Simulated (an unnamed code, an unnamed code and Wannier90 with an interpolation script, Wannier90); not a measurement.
# CaH2O2 (Portlandite): what limits a Wannier interpolation of GW

How do the Wannier model and the GW settings move the interpolated bands of CaH2O2 (Portlandite)?

Calculated with Wannier90 4.0.3; maximally localised Wannier functions from the overlaps of LDA states (plane waves, PAW).

## (1) The structure

The structure is trigonal, space group P-3m1 (No. 164). The conventional cell has a = 3.589 Å, b = 3.589 Å, c = 4.911 Å, α = 90.00°, β = 90.00°, γ = 120.00°. Nearest to Ca lie 6 O at 2.36 Å. Nearest to H lie 1 O at 0.98 Å. Nearest to O lie 1 H at 0.98 Å and 3 Ca at 2.36 Å. Farther neighbours and most contacts between anions are not listed.

Geometry: measured cell, ions relaxed with LDA. The runs that relaxed it are not among those shown.

## (2) Wannier model on 12×12×8, by Wannier90

Localised functions give a small Hamiltonian that interpolates between mesh points at no cost.

w.win

```
num_iter = 1200
conv_tol = 1.0e-8
conv_window = 5
dis_num_iter = 4000
dis_conv_tol = 1.0e-8
dis_mix_ratio = 0.7
write_hr = true
use_ws_distance = false
num_print_cycles = 50
! dft wannier90 interface
! projections by site (counted from 0) and shell: 0 4S, 1 1S, 2 1S, 3 2P, 4 2P
! states of the run's bands (counted from 1): 1-26
num_bands = 26
num_wann  = 9
dis_win_min = 0.37
dis_win_max = 20.42
dis_froz_min = 0.37
dis_froz_max = 8.38
guiding_centres = true

begin unit_cell_cart
Ang
         3.58900000001019                      0.0                      0.0
       -1.794500000005095        3.108165174191175                      0.0
                      0.0                      0.0                    4.911
end unit_cell_cart

begin atoms_frac
Ca                       0.0                      0.0                      0.0
H         0.3333333333333333       0.6666666666666666             0.5726489655
H         0.6666666666666666       0.3333333333333333             0.4273510345
O         0.3333333333333333       0.6666666666666666             0.7715782124
O         0.6666666666666666       0.3333333333333333             0.2284217876
end atoms_frac

mp_grid = 12 12 8

[... the mesh's points ...]
```

The run is started by

```sh
$ OMP_NUM_THREADS=1 mpirun -n 8 wannier90.x w > wannier90.x.log
```

Numbers of over 12 decimals in the logs are rounded to 6 here.

Log:

```text
TEM
                                    ------

                              Lattice Vectors (Ang)
                    a_1     3.589000   0.000000   0.000000
                    a_2    -1.794500   3.108165   0.000000
                    a_3     0.000000   0.000000   4.911000

                   Unit Cell Volume:      54.78321  (Ang^3)

                        Reciprocal-Space Vectors (Ang^-1)
                    b_1     1.750679   1.010755  -0.000000
                    b_2     0.000000   2.021509   0.000000
                    b_3     0.000000  -0.000000   1.279411

 *----------------------------------------------------------------------------*
 |   Site       Fractional Coordinate          Cartesian Coordinate (Ang)     |
 +----------------------------------------------------------------------------+
 | ca   1   0.00000   0.00000   0.00000   |    0.00000   0.00000   0.00000    |
 | h    1   0.33333   0.66667   0.57265   |    0.00000   2.07211   2.81228    |
 | h    2   0.66667   0.33333   0.42735   |    1.79450   1.03606   2.09872    |
 | o    1   0.33333   0.66667   0.77158   |    0.00000   2.07211   3.78922    |
 | o    2   0.66667   0.33333   0.22842   |    1.79450   1.03606   1.12178    |
 *----------------------------------------------------------------------------*
                                ------------
                                K-POINT GRID
                                ------------

             Grid size = 12 x 12 x  8      Total points = 1152

 *---------------------------------- MAIN ------------------------------------*
 |  Number of Wannier Functions               :                 9             |
 |  Number of Objective Wannier Functions     :                 9             |
 |  Number of input Bloch states              :                26             |
 |  Output verbosity (1=low, 5=high)          :                 1             |
 |  Timing Level (1=low, 5=high)              :                 1             |
 |  Optimisation (0=memory, 3=speed)          :                 3             |
 |  Length Unit                               :               Ang             |
 |  Post-processing setup (write *.nnkp)      :                 F             |
 |  Using Gamma-only branch of algorithms     :                 F             |
 *----------------------------------------------------------------------------*
 *------------------------------- WANNIERISE ---------------------------------*
 |  Total number of iterations                :              1200             |
 |  Number of CG steps before reset           :                 5             |
 |  Trial step length for line search         :             2.000             |
 |  Convergence tolerence                     :         0.100E-07             |
 |  Convergence window                        :                 5             |
[...]
1    -0.550E+01     0.8235745503       31.4364608273  <-- CONV
        O_D=      0.4436347 O_OD=     13.6095580 O_TOT=     31.4364608 <-- SPRD
 Delta: O_D=  0.2728823E-01 O_OD= -0.5528815E+01 O_TOT= -0.5501526E+01 <-- DLTA
 ------------------------------------------------------------------------------
 Cycle:     50
[...]
Sum of centres and spreads (  7.178001, 12.432676, 19.644000 )    19.18422898

     50    -0.277E-04     0.0030281796       19.1842289794       7.90  <-- CONV
        O_D=      0.3096053 O_OD=      1.4913557 O_TOT=     19.1842290 <-- SPRD
 Delta: O_D= -0.4470093E-04 O_OD=  0.1703703E-04 O_TOT= -0.2766389E-04 <-- DLTA
[...]
Cycle:    100
[...]
Delta: O_D= -0.1300373E-04 O_OD=  0.1142678E-04 O_TOT= -0.1576952E-05 <-- DLTA
[...]
Cycle:    300
[...]
300    -0.119E-06     0.0002977451       19.1839246246      12.00  <-- CONV
        O_D=      0.3093539 O_OD=      1.4913027 O_TOT=     19.1839246 <-- SPRD
 Delta: O_D=  0.7876613E-06 O_OD= -0.9062295E-06 O_TOT= -0.1185682E-06 <-- DLTA
[...]
Cycle:    350
[...]
Sum of centres and spreads (  7.178001, 12.432676, 19.644000 )    19.18392248

    350    -0.230E-07     0.0000567269       19.1839224762      12.81  <-- CONV
        O_D=      0.3093472 O_OD=      1.4913072 O_TOT=     19.1839225 <-- SPRD
 Delta: O_D= -0.1794904E-06 O_OD=  0.1565401E-06 O_TOT= -0.2295031E-07 <-- DLTA
 ------------------------------------------------------------------------------

             <<<     Delta < 1.000E-08  over  5 iterations     >>>
             <<< Wannierisation convergence criteria satisfied >>>

 Final State
[...]
WF centre and spread    8  (  1.794499,  1.021203,  1.093307 )     1.07155754
  WF centre and spread    9  (  1.794500,  1.063661,  1.093035 )     1.07252840
  Sum of centres and spreads (  7.178001, 12.432676, 19.644000 )    19.18392201

         Spreads (Ang^2)       Omega I      =    17.383268049
        ================       Omega D      =     0.309341832
                               Omega OD     =     1.491312128
    Final Spread (Ang^2)       Omega Total  =    19.183922010
 ------------------------------------------------------------------------------

 Writing checkpoint file w.chk... done

 *---------------------------------------------------------------------------*
 |                               PLOTTING                                    |
 *---------------------------------------------------------------------------*

 All done: wannier90 exiting
```

This step gave:

| Quantity | Value |
| --- | --- |
| gauge-invariant spread | 17.38 Å² |
| diagonal spread | 0.3093 Å² |
| off-diagonal spread | 1.491 Å² |
| total spread | 19.18 Å² |
| disentanglement steps | 581 |
| r.m.s. interpolation error | 0.001030 eV |
| r.m.s. error near the gap | 0.001032 eV |

Near the gap the model misses directly solved bands by 1.0 meV r.m.s. and by 11 meV at most in the window tested. This tests the starting bands, not the corrections carried with them.

## (3) Wannier model on 12×12×8, by the program's own minimiser

This step: maximally localised Wannier functions, LDA, plane waves, PAW.

input.yaml

```yaml
crystal:
  lattice:
    - [3.589, 0.0, 0.0]
    - [-1.7945, 3.1081651742, 0.0]
    - [0.0, 0.0, 4.911]
  atoms:
    - { symbol: Ca, position: [0.0, 0.0, 0.0] }
    - { symbol: H, position: [0.3333333333, 0.6666666667, 0.5726489655] }
    - { symbol: H, position: [0.6666666667, 0.3333333333, 0.4273510345] }
    - { symbol: O, position: [0.3333333333, 0.6666666667, 0.7715782124] }
    - { symbol: O, position: [0.6666666667, 0.3333333333, 0.2284217876] }
kpoints:
  mp_grid: { grid: [6, 6, 4] }
hamiltonian:
  xc: lda
scf:
  occupations: { method: fixed }
  n_extra_bands: 30
output:
  wannier:
    kmesh: [12, 12, 8]
    projections:
      - { species: Ca, l: s, shell: 4 }
      - { species: H, l: s, shell: 1 }
      - { species: O, l: p, shell: 2 }
    minimise: true
    write_hr: true
    seedname: w
    conv_tol: 1.0e-06
    max_iter: 20000
    stability_check: false
    disentanglement:
      window: [0.37, 20.42]
      frozen_window: [0.37, 8.38]
      conv_tol: 1.0e-08
```

The run is started by

```sh
$ dft run input.yaml --threads 8 --pin off --max-ram 18432MiB --backend cpu --events-out ev --progress --plain --runs-dir out
```

Log:

```text
scf.n_extra_bands = 30 over 12 filled bands (N_el = 24.0): the run solves 42 bands
Engine: dft, aarch64-unknown-linux-gnu
Pseudopotentials: kind: paw
Pseudopotential: Ca, paw, valence charge 10, recommended cutoff 420 eV (normal), Ca.paw
Pseudopotential: H, paw, valence charge 1, recommended cutoff 420 eV (normal), H.paw
Pseudopotential: O, paw, valence charge 6, recommended cutoff 420 eV (normal), O.paw
Functional definition: SPW92
  exchange = slater_x
  correlation = pw_c
Crystal: 5 atoms, lattice volume = 54.783 Å³
Basis set: ecut = 420 eV, 1055 PW (Γ)
Bands: 42, of which v1, the nominal top of the filled ones, is band 12 counted from 1 (11 counted from 0)
Symmetry: 12 space group operations
Space group: P-3m1 (ITA 164), of the structure as read, at distance tolerance 3.8e-5 Å
k-points: 24 of 144
Non-local potential: Ca, projectors of the file, l = 0: 3, l = 1: 2, l = 2: 2
Non-local potential: H, projectors of the file, l = 0: 2, l = 1: 1
Non-local potential: O, projectors of the file, l = 0: 2, l = 1: 2, l = 2: 1
PAW form: soft (Blöchl's): semilocal exchange-correlation on the pseudo side does not see the compensation charge
PAW frozen core: Ca, regenerated for the run's functional, and the local potential with it (the file was generated under x = pbe(κ = 0.804, μ = 0.219515), c = pbe(β = 0.066725))
PAW frozen core: O, regenerated for the run's functional, and the local potential with it (the file was generated under x = pbe(κ = 0.804, μ = 0.219515), c = pbe(β = 0.066725))
PAW one-centre angular grid: Ca, 110 points (default); XC on 64 Gauss nodes
PAW one-centre angular grid: H, 110 points (default); XC on 64 Gauss nodes
[...]
Internal energy: -2918.988266 eV  (E = F + TS)
E sigma→0 (E₀):  -2918.988266 eV
Fermi energy:    2.526245 eV
--- Per-component energies (eV) ---
  E_band       = -210.533410
  E_kinetic    = 654.504777
  E_local      = -1684.867891  (includes V_loc(G=0)·N_el)
  E_nonlocal   = 170.345140
  E_hartree    = 585.377528
  E_xc         = -297.985636
  E_vxc        = -379.701342  (∫ρ·V_xc dr)
  E_paw        = -1112.204410  (= ΣΔE_a)
  E_vpaw       = -141.573790  (= ΣTr[D̂ρ^β])
  E_aug_tail   = 0.002685  (compensation charges beyond the density's cutoff)
  E_ewald      = -1234.637467
  E_core_change = 0.477009  (= ΣΔE_core)
  E_smearing   = -0.000000  (= −TS)
  E_closure    = -0.000000  (closes the sum)
  Σ components = -2918.988266   (vs F -2918.988266, Δ=0.00e0)
--- Band table (eV; the first three rows and the last of 24) ---
  k-point 0: bands = [... 8 lower, 1.3430, 1.3430, 2.5262, 2.5262, 6.3806, 10.0883, 10.4361, 10.4361, ... 26 higher]
  k-point 1: bands = [... 8 lower, 1.4058, 1.4058, 2.4403, 2.4403, 7.0153, 9.8435, 10.3507, 10.3507, ... 26 higher]
  k-point 2: bands = [... 8 lower, 1.4807, 1.4807, 2.3429, 2.3429, 7.8763, 9.5814, 10.2688, 10.2688, ... 26 higher]
  k-point 23: bands = [... 8 lower, 1.4290, 1.4290, 1.4466, 1.7038, 10.3835, 10.3835, 10.6486, 11.2886, ... 26 higher]
Wannier search: line search 1 of at most 20000: gauge-dependent spread (as the search counts it) 42.3128866 Å², largest recent change 1.9e0 Å² against conv_tol 1.0e-6 Å², 0 stops escaped
Wannier search: line search 100 of at most 20000: gauge-dependent spread (as the search counts it) 0.3844454 Å², largest recent change 6.0e-3 Å² against conv_tol 1.0e-6 Å², 0 stops escaped
WARN: <dir> 536 periodic images of 506 elements of H(R) lie 4.88e-4 to 1.95e-3 Å beyond their element's nearest image, near the 9.77e-4 Å window within which an element is shared among its images; whether they share it moves the interpolated H(k) by 2.3e-3 eV (Frobenius norm, root mean square over the Brillouin zone); at the model's own mesh points H(k) does not change
[key lines of the parts left out:]
SCF converged after 6 iterations
Free energy (F): -2918.988266 eV
```

It took 18 s on 8 threads; peak memory 1.2 GiB; 1.9 min of CPU time.

The column dr2 measures how far the density is from self-consistency, as an energy; F and HF (Harris–Foulkes) agree once it is small.

Numbers from this step:

```
gauge-invariant spread     : 13.16 Å²
diagonal spread            : 0.02710 Å²
off-diagonal spread        : 0.3497 Å²
total spread               : 13.53 Å²
least projectability       : 4.89e-10
localisation steps         : 139
disentanglement steps      : 3971
r.m.s. interpolation error : 0.001930 eV
r.m.s. error near the gap  : 0.001935 eV
```

Near the gap the model misses directly solved bands by 1.9 meV r.m.s. and by 21 meV at most in the window tested. This tests the starting bands, not the corrections carried with them.

Frozen up to 5.85 eV; above it the model need not follow the bands. The electronic bands at the labelled points (eV, zero at the valence-band top; v1 is the highest filled band, c1 the lowest empty one):

```tsv
point	v4	v3	v2	v1	c1	c2	c3	c4
Γ	-1.18	-1.18	0.00	0.00	3.85	7.58	8.64	9.81
halfway	-1.24	-1.01	-0.93	-0.26	5.25	7.60	8.82	10.15
M	-2.00	-0.88	-0.69	-0.66	7.30	7.52	8.78	10.12
halfway	-1.86	-1.14	-0.95	-0.36	7.42	7.66	8.64	10.26
K	-1.65	-1.27	-1.27	-0.21	7.76	7.86	8.22	10.35
halfway	-1.26	-1.07	-1.03	-0.29	5.57	7.65	8.81	10.17
Γ	-1.18	-1.18	0.00	0.00	3.85	7.58	8.64	9.81
halfway	-1.12	-1.12	-0.09	-0.09	4.49	7.35	9.12	9.91
A	-1.05	-1.05	-0.18	-0.18	5.35	7.09	8.92	10.00
halfway	-0.97	-0.91	-0.76	-0.33	5.83	7.56	9.55	10.23
L	-1.35	-0.99	-0.95	-0.35	7.62	8.25	9.34	10.26
halfway	-1.28	-1.12	-0.85	-0.63	7.87	8.38	9.28	10.04
H	-1.10	-1.10	-1.08	-0.82	8.14	8.78	8.91	9.94
halfway	-1.08	-0.84	-0.71	-0.51	6.15	7.65	9.71	10.41
A	-1.05	-1.05	-0.18	-0.18	5.35	7.09	8.92	10.00
jump to L	-1.35	-0.99	-0.95	-0.35	7.62	8.25	9.34	10.26
halfway	-1.71	-0.90	-0.87	-0.44	7.42	7.90	8.96	10.18
M	-2.00	-0.88	-0.69	-0.66	7.30	7.52	8.78	10.12
jump to H	-1.10	-1.10	-1.08	-0.82	8.14	8.78	8.91	9.94
halfway	-1.46	-1.18	-1.18	-0.42	7.97	8.14	8.56	10.27
K	-1.65	-1.27	-1.27	-0.21	7.76	7.86	8.22	10.35
```

The same for Kohn-Sham, solved directly:

```tsv
point	v4	v3	v2	v1	c1	c2	c3	c4
Γ	-1.18	-1.18	0.00	0.00	3.85	7.56	7.91	7.91
M	-2.00	-0.88	-0.69	-0.66	5.91	7.05	7.35	9.10
K	-1.65	-1.27	-1.27	-0.21	6.60	7.00	7.00	9.06
Γ	-1.18	-1.18	0.00	0.00	3.85	7.56	7.91	7.91
A	-1.05	-1.05	-0.18	-0.18	5.35	7.06	7.74	7.74
L	-1.35	-0.99	-0.95	-0.35	6.75	7.38	8.00	8.68
H	-1.10	-1.10	-1.08	-0.82	7.86	7.86	8.12	8.76
A	-1.05	-1.05	-0.18	-0.18	5.35	7.06	7.74	7.74
L	-1.35	-0.99	-0.95	-0.35	6.75	7.38	8.00	8.68
M	-2.00	-0.88	-0.69	-0.66	5.91	7.05	7.35	9.10
H	-1.10	-1.10	-1.08	-0.82	7.86	7.86	8.12	8.76
K	-1.65	-1.27	-1.27	-0.21	6.60	7.00	7.00	9.06
```

The first set of electronic bands as a text plot (rows in eV, shown from -2.0 to 9.9 only):

```
    9.6 |+                   ++       ++++      +  +
    9.1 |     +        ++      +++++++    ++++++    +++++++ +
    8.6 |+++++ +++++  +  ++++++             ++++           ++++
    8.1 |           ++                  ++++ +++++      ++  +++++
    7.6 |+++++++++++++++++++++++     +++ ++++     ++    ++++    +
    7.1 |      +++    +         +++++   +        +  ++++  ++
    6.6 |              +                          +
    6.1 |     +         +              +
    5.7 |    +           +          +++            +++
    5.2 |   +             +      +++                  ++
    4.7 |  +               +    +
    4.2 |++                 +  +
    3.7 |                    ++
    3.2 |
    2.7 |
    2.2 |
    1.7 |
    1.2 |
    0.7 |
    0.2 |*                  ***
   -0.3 |******   ***********  *************       ********   ***
   -0.8 |   *******       **        ******************  ******
   -1.3 |*****    ******************    ************ ****   *****
   -1.8 |     **********                                 ***   **
         Γ      M   K        Γ    A       L   H       A|L  M|H  K
```

(Part 1 of 2 ends here.)

[Paths, hosts, dates, memory and timing lines, banners, echoed tables and standing remarks are left out of the program output.]

[Logs are printed without paths, hosts, clocks, repeated set-up lines and the standing remarks that a program may print on its own settings, such as how far it seeks lower states.]

[Runs of the session that timed out or met a known fault of the program may be left out.]

[Hosts, paths, dates, database ids (printed as entryN), source tags and the programs' standing remarks are cut or masked in the printed files.]
